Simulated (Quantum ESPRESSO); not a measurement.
# TePb (Fm-3m): functionals and potentials for phonons

How much do the vibrations of TePb (Fm-3m) move from one level of theory to another?

Program: Quantum ESPRESSO 7.5. Level of theory: DFT LDA, scalar-relativistic, plane waves, GBRV ultrasoft pseudopotentials. Results are calculated unless marked as measured.

**Measured values to reproduce.**

“Correlated local dipoles in PbTe” (2017, arxiv:1709.02863) reports for PbTe, rocksalt, by single-crystal x-ray diffraction (melt-grown single-crystal fragment, about 42 um across, 125 K): lattice constant a (cubic lattice constant a at 125 K) 6.4397 ± 0.0001 Å.

“Lattice Properties of PbX (X = S, Se, Te): Experimental Studies and ab initio Calculations Including Spin-Orbit Effects” (2008, arxiv:0808.3152) quotes from earlier work for PbTe, rock salt (bulk crystal, 5 K): infrared mode (TO at Gamma) 18 cm⁻¹ [soft, strongly anharmonic mode near a ferroelectric instability].

Report form: the programs' logs are mostly left out.

## (1) Set-up

The structure is cubic, space group Fm-3m (No. 225). Conventional cell: a = 6.462 Å, b = 6.462 Å, c = 6.462 Å, α = 90.00°, β = 90.00°, γ = 90.00°. Nearest to Te lie 6 Pb at 3.23 Å. Pb has 6 Te at 3.23 Å nearest. Farther neighbours and most contacts between anions are not listed.

## (2) A first look

Before anything dear is run, a loose run with smearing shows whether this is a metal and how far the cell is from rest.

The input, probe.in:

```
&CONTROL
  calculation = 'scf'
  prefix      = 'x'
  outdir      = './tmp'
  pseudo_dir  = './pseudo'
  tprnfor     = .true.
  tstress     = .true.
  verbosity   = 'high'
/
&SYSTEM
  ibrav       = 2
  celldm(1)   = 12.21141022
  nat         = 2
  ntyp        = 2
  ecutwfc     = 40.0
  ecutrho     = 240.0
  occupations = 'smearing'
  smearing    = 'gaussian'
  degauss     = 0.01
/
&ELECTRONS
  conv_thr         = 1.0d-07
  mixing_beta      = 0.7
  electron_maxstep = 100
/
ATOMIC_SPECIES
 Te    127.6000  Te.upf
 Pb    207.2000  Pb.upf
ATOMIC_POSITIONS crystal
 Te     0.500000000   0.500000000   0.500000000
 Pb     0.000000000   0.000000000   0.000000000
K_POINTS automatic
 6 6 6 0 0 0
```

Launch:

```console
> OMP_NUM_THREADS=1 mpirun -n 4 pw.x -nk 4 -in probe.in > probe.out
```

Wall time 3.5 s (4 MPI ranks of Intel Xeon Platinum 8488C (Sapphire Rapids), shared host).

Read from the output:

* volume per atom: 33.73 Å³
* pressure: -1.832 GPa
* gap on the k-mesh: 0.6235 eV

A gap of 0.62 eV opens on this mesh, so the crystal is taken as an insulator; the start stands at -1.8 GPa.

## (3) Relaxation

The relaxation runs at a cutoff a fifth above that of the response, since stress converges more slowly with the basis than frequencies do. Forces and stress are brought to rest with tight thresholds.

The input, relax.in:

```
&CONTROL
  calculation   = 'vc-relax'
  prefix        = 'x'
  outdir        = './tmp'
  pseudo_dir    = './pseudo'
  tprnfor       = .true.
  tstress       = .true.
  forc_conv_thr = 2.0d-05
  etot_conv_thr = 1.0d-07
  nstep         = 40
/
&SYSTEM
  ibrav       = 2
  celldm(1)   = 12.21141022
  nat         = 2
  ntyp        = 2
  ecutwfc     = 48
  ecutrho     = 288.0
  occupations = 'fixed'
  nbnd        = 12
/
&ELECTRONS
  conv_thr         = 1.0d-11
  mixing_beta      = 0.7
  electron_maxstep = 100
/
&IONS
/
&CELL
  press_conv_thr = 0.2
/
ATOMIC_SPECIES
 Te    127.6000  Te.upf
 Pb    207.2000  Pb.upf
ATOMIC_POSITIONS crystal
 Te     0.500000000   0.500000000   0.500000000
 Pb     0.000000000   0.000000000   0.000000000
K_POINTS automatic
 8 8 8 0 0 0
```

Launch:

```console
> OMP_NUM_THREADS=1 mpirun -n 4 pw.x -nk 4 -in relax.in > relax.out
```

The job ended after 39 s (4 MPI ranks; 2.6 min of CPU time).

The steps of the relaxation:

```csv
step,energy less that of the first step (eV),largest force (eV/Å),pressure (GPa),volume (Å³)
1,0.0000,0.0000,-1.87,67.46
2,-0.0066,0.0000,-1.47,66.82
3,-0.0135,0.0000,-0.84,65.86
4,-0.0164,0.0000,0.05,64.65
5,-0.0164,0.0000,0.00,64.72
6,-0.0164,0.0000,0.00,64.72
7,-0.0158,0.0000,-0.01,64.72
```

| conventional cell, symmetrised | before | after | change |
| --- | --- | --- | --- |
| a (Å) | 6.462 | 6.373 | -1.4 % |
| b (Å) | 6.462 | 6.373 | -1.4 % |
| c (Å) | 6.462 | 6.373 | -1.4 % |
| volume (Å³/atom) | 33.73 | 32.36 | -4.1 % |

Final coordinates:

```
CELL_PARAMETERS angstrom
-3.18659 0.00000 3.18659
0.00000 3.18659 3.18659
-3.18659 3.18659 0.00000
ATOMIC_POSITIONS crystal
Te 0.50000 0.50000 0.50000
Pb 0.00000 0.00000 0.00000
```

The last row of the table of steps is pw.x's closing run on a basis chosen anew for the final cell, so its energy can jump.

This step gave:

- volume per atom: 32.36 Å³
- pressure: -0.009 GPa
- gap on the k-mesh: 0.5297 eV

The volume changes by -4.1 % from the cell with which this run began.

## (4) Self-consistent run for the response

Perturbation theory inherits every error of the wavefunctions, so the threshold is set near the limit of the arithmetic. With a gap, occupations are fixed, which also allows the response to an electric field.

The input, scf.in:

```
&CONTROL
  calculation = 'scf'
  prefix      = 'x'
  outdir      = './tmp'
  pseudo_dir  = './pseudo'
  tprnfor     = .true.
  tstress     = .true.
/
&SYSTEM
  ibrav       = 2
  celldm(1)   = 12.0435533
  nat         = 2
  ntyp        = 2
  ecutwfc     = 40.0
  ecutrho     = 240.0
  occupations = 'fixed'
  nbnd        = 12
/
&ELECTRONS
  conv_thr         = 1.0d-12
  mixing_beta      = 0.7
  electron_maxstep = 100
/
ATOMIC_SPECIES
 Te    127.6000  Te.upf
 Pb    207.2000  Pb.upf
ATOMIC_POSITIONS crystal
 Te     0.500000000   0.500000000   0.500000000
 Pb     0.000000000   0.000000000   0.000000000
K_POINTS automatic
 8 8 8 0 0 0
```

Launch:

```console
> OMP_NUM_THREADS=1 mpirun -n 4 pw.x -nk 4 -in scf.in > scf.out
```

Wall time 7.4 s (4 MPI ranks).

Numbers from this step:

| Item | Value |
| --- | --- |
| pressure | 0.019 GPa |
| gap on the k-mesh | 0.5296 eV |

The cell stands at 0.019 GPa, close enough for phonons.

## (5) Linear response at Γ

At q = 0 one unit cell holds all displacements; symmetry groups them into irreducible representations that are solved one by one. The response to a field gives ε∞ and the Born charges, which polar modes need.

The input, ph.in:

```
phonons
&INPUTPH
  prefix = 'x'
  outdir = './tmp'
  fildyn = 'g.dyn'
  tr2_ph = 1.0d-18
  epsil  = .true.
/
0.000000000000 0.000000000000 0.000000000000
```

Launch:

```console
> OMP_NUM_THREADS=1 mpirun -n 4 ph.x -nk 4 -in ph.in > ph.out
```

The job ended after 77 s (4 MPI ranks).

Read from the output:

| Item | Value |
| --- | --- |
| miss of the charge sum rule | 0.06934 e |
| largest acoustic frequency at the zone centre before the sum rule | -4.76 cm⁻¹ |
| highest optical zone-centre mode (no LO-TO term) | 42.66 cm⁻¹ |
| lowest optical zone-centre mode | 42.66 cm⁻¹ |
| mean high-frequency dielectric constant | 36.66 |
| largest Born charge in size (third of the trace) | 5.999 e |

Born charge (rows field, columns displacement), before the sum rule (e), principal values of the symmetric part by kind of site:

```csv
atom,atoms with these values,low,middle,high,mean
Te1,1,-6.00,-6.00,-6.00,-6.00
Pb2,1,5.93,5.93,5.93,5.93
```

In full for Pb2:

```
5.93 0.00 0.00
0.00 5.93 0.00
0.00 0.00 5.93
```

High-frequency dielectric tensor:

```
36.66  0.00  0.00
 0.00 36.66  0.00
 0.00  0.00 36.66
```

The acoustic modes at Γ come out as far as 4.8 cm⁻¹ from zero, where they should vanish, a small numerical error; the Born charges miss their sum rule by 0.069 e, too much: mesh or cutoff is short for the field response.

## (6) Zone-centre analysis

A rigid shift of the crystal must cost nothing, but grids and finite bases break this; the acoustic sum rule is imposed before the matrix is diagonalised again. With Born charges the intensities follow, and the static dielectric tensor.

The input, dynmat.in:

```
&INPUT
  fildyn = 'g.dyn'
  asr    = 'simple'
  fileig = 'dynmat.eig'
  lperm  = .true.
/
```

Launch:

```console
> dynmat.x -in dynmat.in > dynmat.out
```

The job ended after 0.64 s (1 thread).

Numbers from this step:

| Property | Result |
| --- | --- |
| highest optical zone-centre mode (no LO-TO term) | 42.91 cm⁻¹ |
| lowest optical zone-centre mode | 42.91 cm⁻¹ |
| mean static dielectric constant | 222.7 |

Unit eigenvectors of the mass-weighted matrix after the sum rule; no LO-TO term. Modes at Γ, with each element's share of the kinetic energy:

```
mode  frequency (cm⁻¹)  symmetry  Te %  Pb %
   1               0.0  acoustic    38    62
   2               0.0  acoustic    38    62
   3               0.0  acoustic    38    62
   4              42.9       T1u    62    38
   5              42.9       T1u    62    38
   6              42.9       T1u    62    38
```

Displacements in mode 4 (42.9 cm⁻¹), the largest set to 1:
```
Te1  0.00  0.00  1.00
Pb2  0.00  0.00 -0.62
```

Degenerate modes summed, no LO-TO term. Lines of the infrared spectrum (strongest = 100):

```csv
position (cm⁻¹),lines merged,label,"IR intensity, relative"
43,3,T1u,100
```

Static dielectric tensor (ions relaxed, fixed cell):

```
222.7   0.0   0.0
  0.0 222.7   0.0
  0.0   0.0 222.7
```

The rule moves no optical mode by more than 0.3 cm⁻¹.

## (7) The LO-TO splitting (1 0 0)

A longitudinal polar mode sets up a macroscopic field that stiffens it; the term hangs on the direction from which q goes to zero.

The input, dynmat.in:

```
&INPUT
  fildyn = 'g.dyn'
  asr    = 'simple'
  fileig = 'dynmat.eig'
  q(1)   = 1.0
  q(2)   = 0.0
  q(3)   = 0.0
/
```

Launch:

```console
> dynmat.x -in dynmat.in > dynmat.out
```

Run time: 0.62 s. Hardware: 1 thread.

This step gave:

```
highest mode moved by the LO-TO term : 105.8 cm⁻¹
```

Zone-centre frequencies as printed; negative means imaginary. Modes:

```csv
mode,frequency (cm⁻¹)
1,0
2,0
3,0
4,42.91
5,42.91
6,105.8
```

The field moves one mode, from 43 to 106 cm⁻¹; the others stay.

## (8) Relaxation, PBE, GBRV ultrasoft

Each level has its own equilibrium cell, and frequencies belong to that cell.

The potential files change with the level, under the same file names as before.

This step: DFT PBE, scalar-relativistic, plane waves, GBRV ultrasoft pseudopotentials (Quantum ESPRESSO 7.5).

relax.in: that of step 3 with these lines changed.

```diff
@@ -13,3 +13,3 @@
   ibrav       = 2
-  celldm(1)   = 12.21141022
+  celldm(1)   = 12.0435533
   nat         = 2
```

Launch:

```console
> OMP_NUM_THREADS=1 mpirun -n 4 pw.x -nk 4 -in relax.in > relax.out
```

Run time: 45 s. Hardware: 4 MPI ranks; 3 min of CPU time.

Relaxation path:

```
step  energy less that of the first step (eV)  largest force (eV/Å)  pressure (GPa)  volume (Å³)
   1                                   0.0000                0.0000            4.12        64.72
   2                                  -0.0303                0.0000            2.98        66.09
   3                                  -0.0533                0.0000            1.85        67.62
   4                                  -0.0691                0.0000            0.36        69.95
   5                                  -0.0698                0.0000            0.03        70.55
   6                                  -0.0699                0.0000            0.00        70.60
   7                                  -0.0699                0.0000            0.00        70.60
   8                                  -0.0713                0.0000            0.00        70.60
```

| conventional cell, symmetrised | before | after | change |
| --- | --- | --- | --- |
| a (Å) | 6.373 | 6.561 | +2.9 % |
| b (Å) | 6.373 | 6.561 | +2.9 % |
| c (Å) | 6.373 | 6.561 | +2.9 % |
| volume (Å³/atom) | 32.36 | 35.30 | +9.1 % |

The relaxed structure:

```
CELL_PARAMETERS angstrom
-3.28038 0.00000 3.28038
0.00000 3.28038 3.28038
-3.28038 3.28038 0.00000
ATOMIC_POSITIONS crystal
Te 0.50000 0.50000 0.50000
Pb 0.00000 0.00000 0.00000
```

Read from the output:

* volume per atom: 35.30 Å³
* pressure: 0.004 GPa
* gap on the k-mesh: 0.8009 eV

The volume changes by +9.1 % from the cell with which this run began.

## (9) Ground state, PBE, GBRV ultrasoft

scf.in: that of step 4 with these lines changed.

```diff
@@ -10,3 +10,3 @@
   ibrav       = 2
-  celldm(1)   = 12.0435533
+  celldm(1)   = 12.39805544
   nat         = 2
```

Launch:

```console
> OMP_NUM_THREADS=1 mpirun -n 4 pw.x -nk 4 -in scf.in > scf.out
```

Run time: 6.8 s. Hardware: 4 MPI ranks.

This step gave:

- pressure: 0.033 GPa
- gap on the k-mesh: 0.8010 eV

## (10) Linear response at Γ, PBE, GBRV ultrasoft

It starts from a fresh copy of the ground state of step 9.

ph.in is that of step 5.

Launch:

```console
> OMP_NUM_THREADS=1 mpirun -n 4 ph.x -nk 4 -in ph.in > ph.out
```

The job ended after 89 s (4 MPI ranks; 5.9 min of CPU time).

This step gave:

```yaml
miss_of_the_charge_sum_rule: 0.02515 e
largest_acoustic_frequency_at_the_zone_centre_before_the_sum_rule: 0.84 cm⁻¹
highest_optical_zone_centre_mode_no_lo_to_term: 20.82 cm⁻¹
lowest_optical_zone_centre_mode: 20.82 cm⁻¹
mean_high_frequency_dielectric_constant: 27.53
largest_born_charge_in_size_third_of_the_trace: 5.746 e
```

Born charge (rows field, columns displacement), before the sum rule (e), principal values of the symmetric part by kind of site:

```csv
atom,atoms with these values,low,middle,high,mean
Te1,1,-5.75,-5.75,-5.75,-5.75
Pb2,1,5.72,5.72,5.72,5.72
```

In full for Pb2:

```
5.72 0.00 0.00
0.00 5.72 0.00
0.00 0.00 5.72
```

The acoustic modes at Γ come out as far as 0.8 cm⁻¹ from zero, where they should vanish, a small numerical error; the Born charges miss their sum rule by 0.025 e, which is fair.

## (11) Modes with the sum rule, PBE, GBRV ultrasoft

The input, dynmat.in:

```
&INPUT
  fildyn = 'g.dyn'
  asr    = 'simple'
  fileig = 'dynmat.eig'
  lperm  = .true.
/
```

Launch:

```console
> dynmat.x -in dynmat.in > dynmat.out
```

Elapsed: 0.65 s, on 1 thread.

Numbers from this step:

```yaml
mean_static_dielectric_constant: 697.0
```

Unit eigenvectors of the mass-weighted matrix after the sum rule; no LO-TO term. Modes at Γ, with each element's share of the kinetic energy:

| mode | frequency (cm⁻¹) | symmetry | Te % | Pb % |
| --- | --- | --- | --- | --- |
| 1 | 0.0 | acoustic | 38 | 62 |
| 2 | 0.0 | acoustic | 38 | 62 |
| 3 | 0.0 | acoustic | 38 | 62 |
| 4 | 20.8 | T1u | 62 | 38 |
| 5 | 20.8 | T1u | 62 | 38 |
| 6 | 20.8 | T1u | 62 | 38 |

With PBE and GBRV ultrasoft the highest optical mode lies at 21 cm⁻¹, -51.5 % from the first level, in a cell 9.1 % larger.

## (12) A frozen mode, PBE, GBRV ultrasoft

The atoms are moved along one mode, by 0.015 Å at most in any Cartesian component, and the restoring forces give its frequency without the response code: a check of the response kernel of this functional.

The input, frozen.in:

```
&CONTROL
  calculation = 'scf'
  prefix      = 'x'
  outdir      = './tmp'
  pseudo_dir  = './pseudo'
  tprnfor     = .true.
/
&SYSTEM
  ibrav       = 2
  celldm(1)   = 12.39805544
  nat         = 2
  ntyp        = 2
  ecutwfc     = 40.0
  ecutrho     = 240.0
  occupations = 'fixed'
  nbnd        = 12
/
&ELECTRONS
  conv_thr         = 1.0d-11
  mixing_beta      = 0.7
  electron_maxstep = 100
/
ATOMIC_SPECIES
 Te    127.6000  Te.upf
 Pb    207.2000  Pb.upf
ATOMIC_POSITIONS crystal
 Te     0.497713682   0.502286318   0.497713682
 Pb     0.001408071  -0.001408071   0.001408071
K_POINTS automatic
 8 8 8 0 0 0
```

Launch:

```console
> OMP_NUM_THREADS=1 mpirun -n 4 pw.x -nk 4 -in frozen.in > frozen.out
```

It took 8.2 s on 4 MPI ranks; 32 s of CPU time.

This step gave:

```
gap on the k-mesh              : 0.8039 eV
frequency from the forces      : 21.6 cm⁻¹
frequency from linear response : 20.8 cm⁻¹
```

The forces give 21.6 cm⁻¹ against 20.8 cm⁻¹ from linear response after the sum rule.

## (13) Relaxation, optB88-vdW, GBRV ultrasoft

The potential files stay those of the level before; they were made for another functional, which input_dft overrides.

This step: DFT optB88-vdW, scalar-relativistic, plane waves, GBRV ultrasoft pseudopotentials (Quantum ESPRESSO 7.5).

relax.in: that of step 8 with these lines changed.

```diff
@@ -18,2 +18,3 @@
   ecutrho     = 288.0
+  input_dft   = 'vdw-df-obk8'
   occupations = 'fixed'
```

Launch:

```console
> OMP_NUM_THREADS=1 mpirun -n 4 pw.x -nk 4 -in relax.in > relax.out
```

Elapsed: 73 s, on 4 MPI ranks; 4.8 min of CPU time.

Step by step:

```
step  energy less that of the first step (eV)  largest force (eV/Å)  pressure (GPa)  volume (Å³)
   1                                   0.0000                0.0000            3.98        64.72
   2                                  -0.0281                0.0000            2.85        66.04
   3                                  -0.0490                0.0000            1.72        67.51
   4                                  -0.0625                0.0000            0.24        69.76
   5                                  -0.0628                0.0000            0.02        70.14
   6                                  -0.0628                0.0000            0.00        70.17
   7                                  -0.0641                0.0000            0.00        70.17
```

```
conventional cell, symmetrised  before  after  change
                         a (Å)   6.373  6.547  +2.7 %
                         b (Å)   6.373  6.547  +2.7 %
                         c (Å)   6.373  6.547  +2.7 %
              volume (Å³/atom)   32.36  35.08  +8.4 %
```

Final coordinates:

```xyz
2
Lattice="-3.2737 0.0000 3.2737 0.0000 3.2737 3.2737 -3.2737 3.2737 0.0000" Properties=species:S:1:pos:R:3 pbc="T T T"
Te   -3.2737    3.2737    3.2737
Pb    0.0000    0.0000    0.0000
```

Numbers from this step:

- volume per atom: 35.08 Å³
- pressure: 0.002 GPa
- gap on the k-mesh: 0.8312 eV

The volume changes by +8.4 % from the cell with which this run began.

## (14) Self-consistent run for the response, optB88-vdW, GBRV ultrasoft

scf.in: that of step 9 with these lines changed.

```diff
@@ -10,3 +10,3 @@
   ibrav       = 2
-  celldm(1)   = 12.39805544
+  celldm(1)   = 12.37277958
   nat         = 2
@@ -15,2 +15,3 @@
   ecutrho     = 240.0
+  input_dft   = 'vdw-df-obk8'
   occupations = 'fixed'
```

Launch:

```console
> OMP_NUM_THREADS=1 mpirun -n 4 pw.x -nk 4 -in scf.in > scf.out
```

The job ended after 27 s (4 MPI ranks; 1.8 min of CPU time).

Read from the output:

| Quantity | Value |
| --- | --- |
| pressure | 0.032 GPa |
| gap on the k-mesh | 0.8311 eV |

## (15) Linear response at Γ, optB88-vdW, GBRV ultrasoft

It starts from a fresh copy of the ground state of step 14.

ph.in is that of step 10.

Launch:

```console
> OMP_NUM_THREADS=1 mpirun -n 4 ph.x -nk 4 -in ph.in > ph.out
```

The job ended after 2.7 min (4 MPI ranks; 11 min of CPU time).

Read from the output:

- miss of the charge sum rule: 0.02921 e
- largest acoustic frequency at the zone centre before the sum rule: 16.79 cm⁻¹
- highest optical zone-centre mode (no LO-TO term): 34.52 cm⁻¹
- lowest optical zone-centre mode: 34.52 cm⁻¹
- mean high-frequency dielectric constant: 27.99
- largest Born charge in size (third of the trace): 5.860 e

Born charge (rows field, columns displacement), before the sum rule (e), principal values of the symmetric part by kind of site:

```csv
atom,atoms with these values,low,middle,high,mean
Te1,1,-5.86,-5.86,-5.86,-5.86
Pb2,1,5.83,5.83,5.83,5.83
```

In full for Pb2:

```
5.83 0.00 0.00
0.00 5.83 0.00
0.00 0.00 5.83
```

The acoustic modes at Γ come out as far as 16.8 cm⁻¹ from zero, where they should vanish, a sizeable error of basis and grid or of the response kernel of this functional; the Born charges miss their sum rule by 0.029 e, which is fair.

## (16) Zone-centre analysis, optB88-vdW, GBRV ultrasoft

dynmat.in is that of step 11.

Launch:

```console
> dynmat.x -in dynmat.in > dynmat.out
```

Wall time 0.64 s (1 thread).

Numbers from this step:

```yaml
highest_optical_zone_centre_mode_no_lo_to_term: 27.66 cm⁻¹
lowest_optical_zone_centre_mode: 27.66 cm⁻¹
mean_static_dielectric_constant: 424.6
```

Unit eigenvectors of the mass-weighted matrix after the sum rule; no LO-TO term. Modes at Γ, with each element's share of the kinetic energy:

```
mode  frequency (cm⁻¹)  symmetry  Te %  Pb %
   1               0.0  acoustic    38    62
   2               0.0  acoustic    38    62
   3               0.0  acoustic    38    62
   4              27.7       T1u    62    38
   5              27.7       T1u    62    38
   6              27.7       T1u    62    38
```

With optB88-vdW and GBRV ultrasoft the highest optical mode lies at 28 cm⁻¹, -35.5 % from the first level, in a cell 8.4 % larger.

(Part 1 of 2 ends here.)

[Host names and launcher messages were left out of these logs when they were recorded.]

[Logs are printed without paths, hosts, clocks, repeated set-up lines and the standing remarks that a program may print on its own settings, such as how far it seeks lower states.]

[Hosts, paths, dates, database ids (printed as entryN), source tags and the programs' standing remarks are cut or masked in the printed files.]
